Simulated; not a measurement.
# Whose spectrum is this?

Method: r2SCAN, independent particles, without spin-orbit coupling, line width 0.1 eV (Gaussian); metals get a typed carrier damping. The response is along the first axis of the cell.

| E (eV) | absorbance (%) |
| --- | --- |
| 0.00 | 0.00 |
| 0.50 | 0.00 |
| 1.00 | 0.00 |
| 1.50 | 0.00 |
| 2.00 | 0.08 |
| 2.50 | 0.21 |
| 3.00 | 0.21 |
| 3.50 | 0.26 |
| 4.00 | 1.94 |
| 4.50 | 2.03 |
| 5.00 | 2.07 |
| 5.50 | 6.62 |
| 6.00 | 6.22 |
| 6.50 | 9.20 |
| 7.00 | 7.37 |
| 7.50 | 7.04 |
| 8.00 | 5.54 |

Problem. Which of these systems gave the spectrum?
A. H2PdO2 sheet (P-1)
B. H2RuO2 sheet (P-3m1)
C. CdH2SO sheet (P3m1)

Solution. C. CdH2SO sheet (P3m1): least direct gap 2.03 eV, static polarisability 1.28 Å, strongest peak along the first axis at 6.64 eV. The others: H2PdO2 sheet (P-1), least direct gap 1.10 eV, static polarisability 1.37 Å, strongest peak along the first axis at 4.94 eV; H2RuO2 sheet (P-3m1), least direct gap 1.05 eV, static polarisability 1.59 Å, strongest peak along the first axis at 7.19 eV.

Note: cells built here by substitution need not match a known phase.

Wall times in the study that this comes from, which may hold more runs than are used here (5 atoms), on shared hosts:

| run | level | formula | k-mesh | cutoff | dense mesh | hardware | wall time |
| --- | --- | --- | --- | --- | --- | --- | --- |
| cell relaxation | PBE | CdH2SO | 8×8×1 | 420 eV | – | 4 threads of Intel Xeon Platinum 8488C (Sapphire Rapids) | 14 s |
| SCF and bands | PBE | CdH2SO | 8×8×1 | 420 eV | – | 4 threads of Intel Xeon Platinum 8488C (Sapphire Rapids) | 8.4 s |
| SCF and optical response | r2SCAN | CdH2SO | 8×8×1 | 500 eV | 12×12×1 | 4 threads of Intel Xeon Platinum 8488C (Sapphire Rapids) | 77 s |
| cell relaxation | PBE | H2PdO2 | 9×9×1 | 420 eV | – | 4 threads of Intel Xeon Gold 6455B (Sapphire Rapids) | 2.3 min |
| SCF and bands | PBE | H2PdO2 | 9×9×1 | 420 eV | – | 4 threads of Intel Xeon Gold 6455B (Sapphire Rapids) | 3.3 s |
| SCF and optical response | r2SCAN | H2PdO2 | 9×9×1 | 500 eV | 12×12×1 | 4 threads of Intel Xeon Gold 6455B (Sapphire Rapids) | 35 s |
| cell relaxation | PBE | H2RuO2 | 9×9×1 | 420 eV | – | 4 threads of AMD EPYC 9R45 (Zen 5) | 2.3 s |
| SCF and bands | PBE | H2RuO2 | 9×9×1 | 420 eV | – | 4 threads of AMD EPYC 9R45 (Zen 5) | 0.75 s |
| SCF and optical response | r2SCAN | H2RuO2 | 9×9×1 | 500 eV | 12×12×1 | 4 threads of AMD EPYC 9R45 (Zen 5) | 9.9 s |
